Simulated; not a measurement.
# Charge state 0 of V_K-H in KF (Fm-3m), part 2 of 2

Wanted: the geometry of V_K-H at charge 0 in KF (Fm-3m), and the states that it brings. We take a cell of 54 host atoms with 1 K taken out and 1 H put in.

Plane-wave PAW DFT, PBEsol; relaxation and single points of a defect supercell.

So far: The starting structure; Relaxation, PBEsol.

## Step 2: Relaxation, PBEsol (continued)

Level of this step: plane-wave PAW DFT, PBEsol; relaxation of all atoms of a defect supercell; PAW set soft_1.

The steps of the relaxation:

| step | energy less that of the first step (eV) | largest force component (eV/Å) |
| --- | --- | --- |
| 1 | 0.0000 | 1.4125 |
| 2 | -0.5369 | 1.0241 |
| 3 | -0.7809 | 0.6231 |
| 4 | -0.9086 | 0.3147 |
| 5 | -0.9842 | 0.1707 |
| 6 | -1.0156 | 0.1077 |
| 7 | -1.0327 | 0.0737 |
| 8 | -1.0459 | 0.0518 |
| 9 | -1.0539 | 0.0284 |
| 10 | -1.0577 | 0.0122 |
| 11 | -1.0583 | 0.0206 |
| 12 | -1.0588 | 0.0058 |

The atoms that moved most (Å, from the sites as typed, ahead of the random displacement, the mean shift of all atoms taken out):

| atom | dx | dy | dz | length |
| --- | --- | --- | --- | --- |
| H54 | 0.000 | 0.008 | 1.633 | 1.633 |
| F28 | 0.001 | 0.002 | -0.231 | 0.231 |
| F32 | 0.001 | -0.201 | -0.030 | 0.203 |
| F34 | 0.201 | 0.000 | -0.031 | 0.203 |
| F44 | -0.200 | 0.001 | -0.030 | 0.203 |
| F46 | -0.001 | 0.200 | -0.031 | 0.202 |
| F50 | -0.001 | -0.002 | 0.168 | 0.168 |
| K13 | 0.041 | 0.001 | -0.073 | 0.084 |

The largest force component ends at 0.0058 eV/Å, within the tolerance of 0.02 eV/Å. The energy fell by 1.06 eV, counted from the randomly displaced start.

Neighbours of the ideal centre at the end:

| atom | distance (Å) |
| --- | --- |
| H54 | 0.026 |
| F50 | 2.822 |
| F32 | 2.849 |
| F44 | 2.853 |
| F34 | 2.857 |
| F46 | 2.861 |
| F28 | 2.886 |
| K37 | 3.669 |
| K13 | 3.672 |
| K39 | 3.675 |
| K15 | 3.678 |
| K49 | 3.689 |
| K21 | 3.692 |
| K9 | 3.698 |
| K52 | 3.702 |
| K33 | 3.713 |

Neighbours of the added atoms: H54: F50 2.84, F46 2.85, F44 2.85 Å.

## Step 3: Single point on the relaxed structure

The relaxed structure is kept and the sampling changed to a 2×2×2 shifted mesh. This run also reports how far each state near the gap is spread, and the spin density at the nuclei.

The sampling is now a 2×2×2 shifted mesh.

q0_M2.point/input.yaml

```yaml
crystal:
  checkpoint: "../q0_M2.relax_smeared.run"
  host: checkpoint
basis:
  ecutwfc: 420
  xc_grid: 2
hamiltonian:
  xc: pbesol
  pseudopotentials: { kind: paw, paw: { folder: soft_1 }, xc_functional: pbe }
kpoints:
  mp_grid: { grid: [2, 2, 2], shift: [0.5, 0.5, 0.5] }
magnetization:
  spin_polarized: true
  initial_magnetization: 2
  spin_locking: { lock_magnetization: hard }
scf:
  occupations: { method: fermi_dirac, width: 0.01 }
  max_iter: 80
output:
  forces: true
  eigenvalues: true
  charged_corrections:
    epsilon: 2.02
    static_epsilon: 6.21
    defect_position: [0.666667, 0.666667, 0.333333]
  eigenstates: { localisation: true }
  populations: true
  efg: {}
  band_densities: [{ bands: [v1, v1] }, { bands: [c1, c1] }]
  write_density: true
  write_potential: true
  volumetric_format: npy
  elf: true
checkpoint:
  read: "../q0_M2.relax_smeared.run"
  write: "../q0_M2.point.run"
  compress: false
  write_wavefunctions: false
  write_every: 100000
```

The run is started by

```console
> dft run input.yaml --threads 4 --pin off --max-ram 7536MiB --backend cpu --events-out ev --progress --plain --runs-dir out
```

Numbers of over 12 decimals in the logs are rounded to 6 here.

Output:

```text
[...]
crystal.checkpoint: the structure is that of <dir>, a `relax` run, at its step 12: its result, under pbesol at a charge of 0 e; 54 atoms read, 0 with a starting moment; crystal.structure_sha256 for this input is
[...]
Crystal: 54 atoms, lattice volume = 1009.949 Å³
Basis set: ecut = 420 eV, 19795 PW (Γ), exchange–correlation on 160×160×160 points (8 copies of the dense FFT grid, shifted against one another)
Bands: 267, of which v1, the nominal top of the filled ones, is band 212 counted from 1 (211 counted from 0)
Symmetry: 1 space group operations
[...]
k-points: 4 of 8 (time reversal used)
[...]
Stability of the state it starts from, as read at its close in the collinear treatment: not read negative (Ritz values of 1 − χ₀K, real part plus size of imaginary part, from 1.1 to 1.2, by its mixing steps under no symmetry); [...]
Starting moments: Σ|m| = 2 μB on 54 of 54 sites; this step starts from the density that it was given
[...]
iter 1 solved again at ethr=1.55e-6 eV; its pass at ethr=3.10e-3 eV (dr2=6.58e-3 eV) is discarded
SCF iter   1: F=—  HF=-61107.328108 eV  |F-HF|=—  |Δ(HF+E_count)|=         —  Δρ=9.44e-4 (↑1.91e-5 ↓9.44e-4)  dr2=6.82e-3  dr2_m=2.10e-3  M=2.000 μB ∫|m|=2.043 μB  β_m=0.30  ethr=1.55e-6  ⟨swp⟩=14.6  Hψ=18881  notcnv=0  defer=3
[...]
spin=Collinear: Kerker preconditioning applied to the charge; magnetization (m = ρ↑ − ρ↓) channel mixes plain (no charge-response kernel on spin).
SCF iter   2: F=—  HF=-61107.328513 eV  |F-HF|=—  |Δ(HF+E_count)|=   4.05e-4  Δρ=1.32e-3 (↑1.36e-4 ↓1.32e-3)  dr2=1.80e-2  dr2_m=3.52e-3  M=2.000 μB ∫|m|=2.039 μB  β_m=0.16  ethr=1.55e-6  ⟨swp⟩=1.5  Hψ=2570  notcnv=0  defer=3  recentre
[...]
SCF iter  27: F=-61107.329360 eV  HF=-61107.329360 eV  |F-HF|=3.65e-9  |Δ(HF+E_count)|=  5.82e-10  Δρ=6.57e-7 (↑1.30e-7 ↓6.57e-7)  dr2=5.54e-9  dr2_m=1.05e-9  M=2.000 μB ∫|m|=2.041 μB  ethr=4.97e-12  ⟨swp⟩=5.0  Hψ=7702  notcnv=0
SCF 1 converged in 27 iterations: F = -61107.329360 eV  dr2 = 5.54e-9
[...]
SCF converged after 27 iterations
[...]
Magnetization: 2.0000 μB (213.0000 up, 211.0000 down)
Absolute magnetization: 2.0408 μB (∫|ρ↑−ρ↓|, with the PAW one-centre terms)
[...]
Per-site moments (μB) at R_I (Å): [(0.00132823, 1.030642), (0.028869, 1.095458), (-6.658033402390842e-5, 1.093369), [... 51 left out ...]
Free energy (F): -61107.329360 eV
[...]
Internal energy: -61107.309169 eV  (E = F + TS)
E sigma→0 (E₀):  -61107.319264 eV
Entropy (-TS):   -0.020192 eV (-0.374 meV/atom)
Fermi energy:    1.780751 (↑ 5.066921, ↓ 1.159736) eV
[...]
--- Forces (eV/Å), atoms counted from 1 ---
  atom   1  K     -0.00239793    -0.00573439     0.00408794
  atom   2  F      0.00027526    -0.00036685    -0.00058922
  [... 10 atoms left out ...]
  atom  13  K     -0.00305270    -0.00402406     0.00435890
  [... 14 atoms left out ...]
  atom  28  F     -0.00231179    -0.00433879     0.00544864
  [... 3 atoms left out ...]
  atom  32  F     -0.00153248     0.00515599    -0.00216624
  [... 1 atom left out ...]
  atom  34  F     -0.00490997     0.00154326     0.00193463
  [... 2 atoms left out ...]
  atom  37  K     -0.00036369    -0.00073339     0.00380885
  [... 1 atom left out ...]
  atom  39  K      0.00100183    -0.00063616     0.00041041
  [... 4 atoms left out ...]
  atom  44  F      0.00502511    -0.00122996    -0.00178949
  [... 1 atom left out ...]
  atom  46  F      0.00158024    -0.00468614     0.00208775
  [... 3 atoms left out ...]
  atom  50  F      0.00205272     0.00317336    -0.00334830
  [... 3 atoms left out ...]
  atom  54  H      0.00001673    -0.00054749    -0.00064081
  max |Σ_I F_I| component: 5.64e-6 eV/Å
--- PAW observables at the nuclei: V_zz in 10²¹ V/m², potentials from the cell's mean, atoms counted from 1 ---
  [... 24 lines on atoms farther from the defect left out ...]
  atom  13  K  V_zz =    -0.387649   η = 0.1896   by run symmetry: allowed
            electrostatic potential = -2064.059091 V   contact ρ = 34984.481869 e/Å³   contact ρ_s (e/Å³): all electrons -0.009492, valence -0.009128
  [... 28 lines on atoms farther from the defect left out ...]
  atom  28  F  V_zz =    +2.238795   η = 0.1658   by run symmetry: allowed
[...]
atom  32  F  V_zz =    +2.215171   η = 0.1673   by run symmetry: allowed
[...]
atom  34  F  V_zz =    +2.211303   η = 0.1665   by run symmetry: allowed
[...]
atom  37  K  V_zz =    -0.390062   η = 0.1990   by run symmetry: allowed
[...]
atom  39  K  V_zz =    -0.371826   η = 0.2092   by run symmetry: allowed
[...]
atom  44  F  V_zz =    +2.207767   η = 0.1669   by run symmetry: allowed
[...]
atom  46  F  V_zz =    +2.194910   η = 0.1672   by run symmetry: allowed
[...]
atom  50  F  V_zz =    +2.214288   η = 0.1688   by run symmetry: allowed
[...]
atom  54  H  V_zz =    -0.000209   η = 0.4476   by run symmetry: allowed
[...]
--- Band table (eV; the first three rows and the last of 8) ---
[...]
[... further k-points left out ...]
--- Löwdin populations: 54 sites ---
  site symbol       q [e]    m [muB]
     0      K      8.1413     0.0004
     1      F      7.7532     0.0298
  [... 10 atoms left out ...]
    12      K      8.1439     0.0031
  [... 14 atoms left out ...]
    27      F      7.7131     0.0959
  [... 3 atoms left out ...]
    31      F      7.7135     0.0954
  [... 1 atom left out ...]
    33      F      7.7135     0.0955
  [... 2 atoms left out ...]
    36      K      8.1438     0.0031
  [... 1 atom left out ...]
    38      K      8.1439     0.0031
  [... 4 atoms left out ...]
    43      F      7.7136     0.0954
  [... 1 atom left out ...]
    45      F      7.7138     0.0951
  [... 3 atoms left out ...]
    49      F      7.7134     0.0957
  [... 3 atoms left out ...]
    53      H      0.9718     0.9072
  spilling = 0.004990 (of n_electrons = 424.000000)
--- Band densities, each state counted as filled ---
  window                                       electrons  max residual (eV)  cut levels
  bands: [v1, v1]                    1.000000 + 1.000000             1.5e-8           2
  bands: [c1, c1]                    1.000000 + 1.000000             3.6e-5           0
```

The job ended after 5.5 min (4 threads of Arm Neoverse V1, shared host; peak memory 5.2 GiB).

Under PBEsol at a 2×2×2 shifted mesh the largest force component on this structure is 0.01 eV/Å.

States next to the filling edge at the first k-point, on the run's own zero (eigenstates.tsv). The participation number counts the atoms that a state is spread over, of 54; bands count from 0.

| spin | band | energy (eV) | occupation | participation | largest share on | share |
| --- | --- | --- | --- | --- | --- | --- |
| down | 206 | 1.116 | 0.99 | 27.4 | F36 | 0.04 |
| down | 207 | 1.119 | 0.98 | 19.0 | F24 | 0.07 |
| down | 208 | 1.134 | 0.93 | 17.9 | F32 | 0.10 |
| down | 209 | 1.134 | 0.93 | 17.9 | F28 | 0.13 |
| down | 210 | 1.166 | 0.36 | 18.0 | F34 | 0.12 |
| down | 211 | 1.166 | 0.35 | 17.8 | F28 | 0.12 |
| down | 212 | 6.522 | 0.00 | 2.3 | H54 | 0.65 |
| down | 213 | 7.878 | 0.00 | 41.6 | H54 | 0.09 |
| down | 214 | 9.017 | 0.00 | 50.5 | K5 | 0.03 |
| down | 215 | 9.577 | 0.00 | 49.4 | K39 | 0.03 |
| down | 216 | 9.577 | 0.00 | 49.5 | K52 | 0.03 |
| up | 207 | 1.066 | 1.00 | 17.2 | F16 | 0.10 |
| up | 208 | 1.067 | 1.00 | 16.9 | F26 | 0.09 |
| up | 209 | 1.085 | 1.00 | 19.1 | F30 | 0.07 |
| up | 210 | 1.111 | 1.00 | 20.6 | F26 | 0.07 |
| up | 211 | 1.111 | 1.00 | 20.6 | F26 | 0.07 |
| up | 212 | 2.397 | 1.00 | 1.9 | H54 | 0.72 |
| up | 213 | 7.719 | 0.00 | 52.5 | F10 | 0.02 |
| up | 214 | 8.978 | 0.00 | 52.0 | K5 | 0.03 |
| up | 215 | 9.543 | 0.00 | 47.7 | H54 | 0.04 |
| up | 216 | 9.543 | 0.00 | 47.7 | H54 | 0.03 |
| up | 217 | 9.631 | 0.00 | 37.2 | F6 | 0.05 |

Valence electrons by atom (Löwdin), nearest atoms first, with the excess over far atoms of the same element, which can also hold differences between inequivalent host sites (the log counts sites from 0):

| atom | distance from the centre (Å) | electrons | excess |
| --- | --- | --- | --- |
| H54 | 0.03 | 0.972 | - |
| F50 | 2.82 | 7.713 | -0.040 |
| F32 | 2.85 | 7.714 | -0.040 |
| F44 | 2.85 | 7.714 | -0.040 |
| F34 | 2.86 | 7.714 | -0.040 |
| F46 | 2.86 | 7.714 | -0.039 |
| F28 | 2.89 | 7.713 | -0.040 |
| K37 | 3.67 | 8.144 | 0.002 |

The largest moments in the atoms' spheres: H54 0.82, F28 0.09, F50 0.09, F34 0.09, F44 0.09, F32 0.09 μB.

Contact couplings A = (2/3) μ0 ge μB gN μN ρs / (2S h), for each element's most abundant magnetic isotope:

| atom | isotope | distance from the centre (Å) | contact spin density (e/Å³) | A (MHz) |
| --- | --- | --- | --- | --- |
| H54 | 1H | 0.03 | 2.07 | 684.9 |
| F50 | 19F | 2.82 | 0.0847 | 26.4 |
| F46 | 19F | 2.86 | 0.0841 | 26.2 |
| F44 | 19F | 2.85 | 0.0825 | 25.7 |
| F34 | 19F | 2.86 | 0.0825 | 25.7 |
| F32 | 19F | 2.85 | 0.0809 | 25.2 |
| F28 | 19F | 2.89 | 0.0808 | 25.2 |
| F6 | 19F | 7.93 | 0.00766 | 2.4 |
| F24 | 19F | 5.92 | 0.00421 | 1.3 |
| F12 | 19F | 5.92 | 0.00420 | 1.3 |

Spin density in the ac plane at fractional y = 0.667, through the centre, with atoms of K and H within 0.45 Å of it.

Values in units of 1e-1 e/Å³, 13 rows by 16 columns, each cell a mean:
```
0.0 0.0 0.0 0.0 0.0 0.0 0.0 0.0 0.0 0.0 0.0 0.0 0.0 0.0 0.0 0.0
0.0 0.0 0.0 0.0 0.0 0.0 0.0 0.0 0.0 0.0 0.0 0.0 0.0 0.0 0.0 0.0
0.0 0.0 0.0 0.0 0.0 0.0 0.0 0.0 0.0 0.0 0.0 0.0 0.0 0.0 0.0 0.0
0.0 0.0 0.0 0.0 0.0 0.0 0.0 0.0 0.0 0.0 0.0 0.0 0.0 0.0 0.0 0.0
0.0 0.0 0.0 0.0 0.0 0.0 0.0 0.0 0.0 0.0 0.0 0.0 0.0 0.0 0.0 0.0
0.0 0.0 0.0 0.0 0.0 0.0 0.0 0.0 0.0 0.0 0.0 0.0 0.0 0.0 0.0 0.0
0.0 0.0 0.0 0.0 0.0 0.0 0.0 0.0 0.0 0.1 0.1 0.0 0.0 0.0 0.0 0.0
0.0 0.0 0.0 0.0 0.0 0.0 0.0 0.0 0.1 0.7 1.2 0.3 0.0 0.0 0.0 0.0
0.0 0.0 0.0 0.0 0.0 0.0 0.0 0.0 0.1 0.9 6.4 3.3 0.3 0.0 0.0 0.0
0.0 0.0 0.0 0.0 0.0 0.0 0.0 0.0 0.0 0.1 0.9 1.4 0.4 0.0 0.0 0.0
0.0 0.0 0.0 0.0 0.0 0.0 0.0 0.0 0.0 0.0 0.0 0.1 0.1 0.0 0.0 0.0
0.0 0.0 0.0 0.0 0.0 0.0 0.0 0.0 0.0 0.0 0.0 0.0 0.0 0.0 0.0 0.0
0.0 0.0 0.0 0.0 0.0 0.0 0.0 0.0 0.0 0.0 0.0 0.0 0.0 0.0 0.0 0.0
```
Columns run along a (11.3 Å), rows up along c (11.3 Å). Atoms in or near the plane, at fractional coordinates: K at (0.99, 0.01), K at (0.99, 0.34), K at (0.00, 0.67), K at (0.33, 0.00), K at (0.34, 0.34), K at (0.34, 0.66), K at (0.67, 0.01), K at (0.67, 0.66), H at (0.67, 0.34).

Electrostatic potential energy in the ac plane at fractional y = 0.667, through the centre, with atoms of K and H within 0.45 Å of it. With pseudopotentials it is smooth inside the atoms' cores, unlike the true potential.

Ten even steps from '0' (-42 eV) to '9' (9 eV), each cell a mean:
```
01489999841015899997310268999851
54689999986446899999864578999987
98899999999888999999998889999999
99999999999999999999999999999999
99999999999999999999999999999999
89999998777899999987789999998767
36899998522479999973235899998521
01689998510027999973001589998620
00379999840004899986200279999851
44589999986335899999743478999987
88889999999888999999988889999999
99999999999999999999999999999999
99999999999999999999999999999999
89999998767899999999999999998767
37899998521369999999889999998521
02699998510026999999526999998510
01489999841014899999855899999851
44689999986446899999999999999986
88899999999888999999999999999999
99999999999999999999999999999999
99999999999999999999999999999999
89999998767899999986678999998766
26899997411479999973114899998511
02689998500037999973000489998610
```
Columns run along a (11.3 Å; values clipped at the 3rd and 97th percentile), rows up along c (11.3 Å). Atoms in or near the plane, at fractional coordinates: K at (0.99, 0.01), K at (0.99, 0.34), K at (0.00, 0.67), K at (0.33, 0.00), K at (0.34, 0.34), K at (0.34, 0.66), K at (0.67, 0.01), K at (0.67, 0.66), H at (0.67, 0.34).

Valence density in the ac plane at fractional y = 0.667, through the centre, with atoms of K and H within 0.45 Å of it. It is the smooth field of the valence electrons, not physical close to the nuclei.

Ten even steps from '_' (0.0 e/Å³) to '@' (4.2 e/Å³), each cell a mean:
```
%%##--____________--##@@##::__________..==%%%%++..__________::**
::--..______________::----..______________::--::..____________..
________________________________________________________________
________________________________________________________________
________________________________________________________________
__________________....________________....________________......
++::____________::++**--..__________..==**++::____________::++##
@@**::__________::##@@@@++..________..++@@@@##::__________..**@@
@@%%==____________--%%@@##--__________..**@@@@++..__________::**
----::______________::====::____________..--==--..____________..
________________________________________________________________
________________________________________________________________
________________________________________________________________
________________......____________________________________......
==..____________::****==..________________________________::****
@@++..__________::##@@@@++..____________..::..____________::##@@
@@##--____________--##@@##--______________....______________--##
----::______________..----::__________________________________..
________________________________________________________________
________________________________________________________________
________________________________________________________________
________________......________________..::..______________..::..
++::____________--****==..__________..==##**--____________::**##
@@**..__________::%%@@@@++..__________==%%@@%%--__________::**@@
```
Columns run along a (11.3 Å), rows up along c (11.3 Å). Atoms in or near the plane, at fractional coordinates: K at (0.99, 0.01), K at (0.99, 0.34), K at (0.00, 0.67), K at (0.33, 0.00), K at (0.34, 0.34), K at (0.34, 0.66), K at (0.67, 0.01), K at (0.67, 0.66), H at (0.67, 0.34).

From the caveats of place-levels on the PBEsol run of this state at a 2×2×2 shifted mesh, each cut to its opening words:

- charge 0 (2 μB): its alignment with the host at atomic sites is doubtful: the cell is too small to show whether the defect's potential has decayed: take a larger one
- charge 0 (2 μB): its moments are held at its close (magnetization.spin_locking), by a field of 0.621 eV a Bohr magneton, and its energy and levels are of the state that this [...]

## Step 4: What came out

```yaml
charge: 0
total_moment: 2.00 μB, locked in the input
energy_over_the_lowest_state_of_this_charge_uncorrected: 5.60 eV
energy_gained_in_the_first_finished_relaxation_of_this_state_as_set_up: 1.06 eV, from the start as set up
largest_displacement_from_the_places_given_at_the_start: 1.63 Å
atoms_nearest_to_the_centre: H 0.03, F 2.82, F 2.85, F 2.85, F 2.86, F 2.86, F 2.89 Å
states_at_the_filling_edge: filled in part
largest_moment_in_an_atom_s_sphere: 0.82 μB on H54
```

At charge 0 the cell relaxes by 1.06 eV from its start (a figure that depends in part on that start) in its first finished relaxation; after the last one (PBEsol) atoms stand up to 1.63 Å from the places given at the start. place-levels (PBEsol) holds charge 0 at 0 μB (lowest) and 2 μB (5.60 eV over the lowest), and puts (+1/0) at 0.00 eV (with band filling) above the valence top, with a gap of 6.15 eV. Another run of this charge, with another spin or start, lies 5.60 eV lower under PBEsol at a 2×2×2 shifted mesh, so this is not the ground state. The energy fell by 1.059 eV from the randomly displaced start; against the sites as typed, H54 ends farthest off, by 1.63 Å, once the mean shift is taken out. Under PBEsol at a 2×2×2 shifted mesh, some levels at the filling edge are filled in part, under a smearing of 0.01 eV. Fixed occupations did not converge here, and a width of 0.01 eV did. What this leaves open: PBEsol makes the gap too small and tends to spread out bound carriers.

[Logs are printed without paths, hosts, clocks, repeated set-up lines and the standing remarks that a program may print on its own settings, such as how far it seeks lower states.]

[Hosts, paths, dates, database ids (printed as entryN), source tags and the programs' standing remarks are cut or masked in the printed files.]

[A defect's name tells the site on which it was built; relaxed atoms can leave that site.]

[For some hosts the program warned that the k-mesh of the response run may be too coarse for force constants and the static dielectric constant; such warnings are not shown here.]
